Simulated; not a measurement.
# Charge state +1 of H_S in CdS (F-43m)

How does the lattice of CdS (F-43m) respond to H_S at charge +1, and which states lie at the filling edge? The model is a cell of 54 host atoms with 1 S taken out and 1 H put in.

Calculated with an electronic-structure code; plane-wave PAW DFT, r2SCAN and PBEsol; relaxation and single points of a defect supercell at fixed charge in a uniform background.

Report form: the programs' logs are mostly left out.

## (1) Starting point

The cell holds 54 atoms: 27 Cd, 26 S and 1 H. Its edges and angles: a = 12.471 Å, b = 12.471 Å, c = 12.471 Å, α = 60.0°, β = 60.0°, γ = 60.0°. It derives from CdS (space group F-43m). Nearest the centre at fractional (0.250, 0.583, 0.583): H10 at 0.00 Å, Cd35 at 2.55 Å, Cd29 at 2.55 Å, Cd17 at 2.55 Å, Cd33 at 2.55 Å, S12 at 4.16 Å, S16 at 4.16 Å, S26 at 4.16 Å. The cell carries charge +1.

Structure file:

```xyz
54
Lattice="0.0000 8.8180 8.8180 8.8180 0.0000 8.8180 8.8180 8.8180 0.0000" Properties=species:S:1:pos:R:3 pbc="T T T"
Cd    0.0000    0.0000    0.0000
S     4.4090    4.4090    4.4090
Cd    2.9393    2.9393    0.0000
S     7.3484    7.3484    4.4090
Cd    5.8787    5.8787    0.0000
S    10.2877   10.2877    4.4090
Cd    2.9393    0.0000    2.9393
S     7.3484    4.4090    7.3484
Cd    5.8787    2.9393    2.9393
H    10.2877    7.3484    7.3484
Cd    8.8180    5.8787    2.9393
S    13.2270   10.2877    7.3484
Cd    5.8787    0.0000    5.8787
S    10.2877    4.4090   10.2877
Cd    8.8180    2.9393    5.8787
S    13.2270    7.3484   10.2877
Cd   11.7574    5.8787    5.8787
S    16.1664   10.2877   10.2877
Cd    0.0000    2.9393    2.9393
S     4.4090    7.3484    7.3484
Cd    2.9393    5.8787    2.9393
S     7.3484   10.2877    7.3484
Cd    5.8787    8.8180    2.9393
S    10.2877   13.2270    7.3484
Cd    2.9393    2.9393    5.8787
S     7.3484    7.3484   10.2877
Cd    5.8787    5.8787    5.8787
S    10.2877   10.2877   10.2877
Cd    8.8180    8.8180    5.8787
S    13.2270   13.2270   10.2877
Cd    5.8787    2.9393    8.8180
S    10.2877    7.3484   13.2270
Cd    8.8180    5.8787    8.8180
S    13.2270   10.2877   13.2270
Cd   11.7574    8.8180    8.8180
S    16.1664   13.2270   13.2270
Cd    0.0000    5.8787    5.8787
S     4.4090   10.2877   10.2877
Cd    2.9393    8.8180    5.8787
S     7.3484   13.2270   10.2877
Cd    5.8787   11.7574    5.8787
S    10.2877   16.1664   10.2877
Cd    2.9393    5.8787    8.8180
S     7.3484   10.2877   13.2270
Cd    5.8787    8.8180    8.8180
S    10.2877   13.2270   13.2270
Cd    8.8180   11.7574    8.8180
S    13.2270   16.1664   13.2270
Cd    5.8787    5.8787   11.7574
S    10.2877   10.2877   16.1664
Cd    8.8180    8.8180   11.7574
S    13.2270   13.2270   16.1664
Cd   11.7574   11.7574   11.7574
S    16.1664   16.1664   16.1664
```

Screening for the image-charge correction: ε∞ = 6.49, ε0 = 10.34, computed on the host (DFPT, PBEsol, on the r2SCAN cell), and a cell off the functional's own equilibrium shifts the ionic part.

The cell's shortest repeat is 12.5 Å.

## (2) Relaxation, r2SCAN

Each atom starts 0.05 Å or so off its site in a random direction: a symmetric start keeps its symmetry, and would miss off-centre moves and Jahn–Teller distortions. Forces are taken at one point at (¼, ¼, ¼). The cell holds 1 electron fewer than the neutral one, with a uniform background that keeps it neutral on the whole.

Input file qp1.relax/input.yaml:

```yaml
crystal:
  lattice:
    - [0.0, 2.93934323, 2.93934323]
    - [2.93934323, 0.0, 2.93934323]
    - [2.93934323, 2.93934323, 0.0]
  atoms:
    - { symbol: Cd, position: [0.0, 0.0, 0.0] }
    - { symbol: S, position: [0.75, 0.75, 0.75] }
  supercell: [3, 3, 3]
  defects: [{ substitution: { at: 9, symbol: H } }]
total_charge: 1
basis:
  ecutwfc: 500
  xc_grid: 2
hamiltonian:
  xc: r2scan
  pseudopotentials: { kind: paw, paw: { folder: soft_1 } }
kpoints:
  mp_grid: { grid: [1, 1, 1], shift: [0.25, 0.25, 0.25] }
scf:
  occupations: { method: fixed }
  max_iter: 100
output:
  forces: true
  charged_corrections: { epsilon: 6.49, static_epsilon: 10.34 }
relax:
  f_tol: 0.02
  max_steps: 80
  random_displacement: { amplitude: 0.05, seed: 2814 }
checkpoint:
  write: "../qp1.relax.run"
  compress: false
  write_wavefunctions: true
  write_every: 100000
```

Launch:

```bash
$ dft run input.yaml --threads 32 --pin off --max-ram 56524MiB --backend cuda --events-out ev --progress --plain --runs-dir out --max-vram 78GiB
```

Elapsed: 11 s, on 1 × NVIDIA GB200 with 32 threads of Arm Neoverse V2, shared host; peak memory 2.1 GiB.

The steps of the relaxation:

```
step  energy less that of the first step (eV)  largest force component (eV/Å)
   1                                   0.0000                          0.5874
   2                                  -0.4741                          0.1621
   3                                  -0.5135                          0.0980
   4                                  -0.5322                          0.1544
   5                                  -0.6085                          0.1806
   6                                  -0.6979                          0.2659
   7                                  -0.7649                          0.2333
   8                                  -0.8237                          0.1756
   9                                  -0.8398                          0.0484
  10                                  -0.8410                          0.0429
  11                                  -0.8389                          0.0443
  12                                  -0.8416                          0.0095
```

Relaxation step 11 was tried and not accepted.

The atoms that moved most (Å, from the sites as typed, ahead of the random displacement, the mean shift of all atoms taken out):

```
atom      dx      dy      dz  length
 H10  -0.651   0.003   0.003   0.651
Cd35   0.347   0.312   0.312   0.562
Cd17   0.317  -0.301  -0.301   0.530
Cd29   0.038  -0.200   0.200   0.285
Cd33   0.038   0.199  -0.199   0.285
  S6  -0.079  -0.099   0.103   0.163
 S14  -0.078   0.103  -0.099   0.163
Cd31   0.071   0.061   0.007   0.094
```

The largest force component ends at 0.0095 eV/Å, within the tolerance of 0.02 eV/Å. The energy fell by 0.84 eV, counted from the randomly displaced start.

Neighbours of H10 at the end:

```
atom  distance (Å)
Cd29         1.958
Cd33         1.958
Cd17         3.497
Cd35         3.525
  S8         3.669
  S4         3.669
 S26         3.673
 S22         3.673
```

## (3) Levels and charges at this geometry

Defect states can disperse in a cell of this size, so the energy is taken again at a 2×2×2 shifted mesh, on the relaxed structure. This run also reports how far each state near the gap is spread.

The sampling is now a 2×2×2 shifted mesh.

Input file qp1.point/input.yaml:

```yaml
crystal:
  checkpoint: "../qp1.relax.run"
  host: checkpoint
total_charge: 1
basis:
  ecutwfc: 500
  xc_grid: 2
hamiltonian:
  xc: r2scan
  pseudopotentials: { kind: paw, paw: { folder: soft_1 } }
kpoints:
  mp_grid: { grid: [2, 2, 2], shift: [0.5, 0.5, 0.5] }
scf:
  occupations: { method: fermi_dirac, width: 0.01 }
  max_iter: 100
output:
  forces: true
  eigenvalues: true
  charged_corrections:
    epsilon: 6.49
    static_epsilon: 10.34
    defect_position: [0.25, 0.583333, 0.583333]
  eigenstates: { localisation: true }
  populations: true
  band_densities: [{ bands: [v1, v1] }, { bands: [c1, c1] }]
  write_density: true
  write_potential: true
  volumetric_format: npy
  elf: true
checkpoint:
  read: "../qp1.relax.run"
  write: "../qp1.point.run"
  compress: false
  write_wavefunctions: false
  write_every: 100000
```

Run time: 5.9 s. Hardware: 1 × NVIDIA GB200 with 32 threads; peak memory 2.8 GiB; 47 s of CPU time.

Under r2SCAN at a 2×2×2 shifted mesh the largest force component on this structure is 0.05 eV/Å.

From eigenstates.tsv, first k-point; energies on the run's zero. The participation number counts the atoms that a state is spread over, of 54; bands count from 0.

```
spin  band  energy (eV)  occupation  participation  largest share on  share
both   342        5.647        2.00           31.7                S6   0.05
both   343        5.710        2.00           35.5               S38   0.06
both   344        5.779        2.00           34.1               S22   0.05
both   345        5.793        2.00           36.3                S6   0.05
both   346        6.105        2.00           32.5               S20   0.05
both   347        6.114        2.00           33.3               S20   0.05
both   348        8.203        0.00           51.2              Cd35   0.04
both   349        9.234        0.00           28.7              Cd35   0.13
both   350        9.360        0.00           12.2              Cd29   0.17
both   351        9.488        0.00           15.3              Cd17   0.21
both   352        9.645        0.00           42.3              Cd35   0.06
```

Under r2SCAN at the first k-point of a 2×2×2 shifted mesh, the highest filled state is spread over 33 of 54 atoms, and the lowest empty one, 2.09 eV above it, is spread over 51 of 54 atoms.

## (4) Single point, PBEsol

PBEsol on the same structure is run to see how far the result rests on the functional, though not on the errors that semilocal functionals share.

Input file qp1.pbesol/input.yaml:

```yaml
crystal:
  checkpoint: "../qp1.relax.run"
  host: checkpoint
total_charge: 1
basis:
  ecutwfc: 420
  xc_grid: 2
hamiltonian:
  xc: pbesol
  pseudopotentials: { kind: paw, paw: { folder: soft_1 }, xc_functional: pbe }
kpoints:
  mp_grid: { grid: [2, 2, 2], shift: [0.5, 0.5, 0.5] }
scf:
  occupations: { method: fermi_dirac, width: 0.01 }
  max_iter: 100
output:
  forces: true
  eigenvalues: true
  charged_corrections:
    epsilon: 6.49
    static_epsilon: 10.34
    defect_position: [0.25, 0.583333, 0.583333]
checkpoint:
  write: "../qp1.pbesol.run"
  compress: false
  write_wavefunctions: false
  write_every: 100000
```

The job ended after 2.5 s (1 × NVIDIA GB200 with 32 threads; peak memory 1.4 GiB).

Under PBEsol at a 2×2×2 shifted mesh the largest force component on this structure is 0.10 eV/Å, so it isn't at rest in these settings. Filled and empty levels lie 1.59 eV apart.

From the caveats of place-levels on the r2SCAN run of this state at a 2×2×2 shifted mesh, each cut to its opening words:

- charge +1: it parts from the run at its places by a charge that spreads by about 3.1 Å along one vector (1.8 Å or more is wide), by its potential at epsilon 6.49, taken [...]
- charge +1: its alignment with the host at atomic sites is doubtful: the mean over the far sites moves by -0.0807 eV from their farther parts to their nearer, more than [...]

## (5) Results

```yaml
charge: +1
total_moment: none, the run has no spin polarisation
energy_gained_in_the_first_finished_relaxation_of_this_state_as_set_up: 0.84 eV, from the randomly displaced start
largest_displacement_from_the_ideal_sites_r2scan: 0.65 Å
neighbours_of_h10_r2scan: Cd 1.96, Cd 1.96, Cd 3.50, Cd 3.52, S 3.67, S 3.67, S 3.67, S 3.67 Å
move_of_h10_off_its_site: 0.65 Å
highest_filled_state_at_the_first_k_point: spread over 33 of 54 atoms
lowest_empty_state_at_the_first_k_point: 2.09 eV above it, spread over 51 of 54 atoms
```

**Reading.** At charge +1 the cell relaxes by 0.84 eV from its start (a figure that depends in part on that start) in its first finished relaxation; after the last one (r2SCAN) atoms stand up to 0.65 Å from the ideal sites; at the first k-point the highest filled state is spread over 33 of 54 atoms and the lowest empty one lies 2.09 eV above it. place-levels (r2SCAN) holds charge +1 at 0 μB, and puts (+2/+1) at 0.00 eV (with band filling) and (+1/0) at 1.55 eV (with band filling) above the valence top, with a gap of 1.54 eV. The energy fell by 0.842 eV from the randomly displaced start; against the sites as typed, H10 ends farthest off, by 0.65 Å, once the mean shift is taken out. H10 ends 0.65 Å from where it was put, so the defect's name tells the start alone. Against a neutral run at the same places, place-levels reads the difference in charge as wide (3.06 Å where it is widest against the cell, wide from 1.76 Å); the carrier so read can be that of either run. What this leaves open: r2SCAN makes the gap too small and tends to spread out bound carriers; spin–orbit coupling, which can matter with heavy atoms, is left out.

[Logs are printed without paths, hosts, clocks, repeated set-up lines and the standing remarks that a program may print on its own settings, such as how far it seeks lower states.]

[Hosts, paths, dates, database ids (printed as entryN), source tags and the programs' standing remarks are cut or masked in the printed files.]

[A defect's name tells the site on which it was built; relaxed atoms can leave that site.]

[For some hosts the program warned that the k-mesh of the response run may be too coarse for force constants and the static dielectric constant; such warnings are not shown here.]
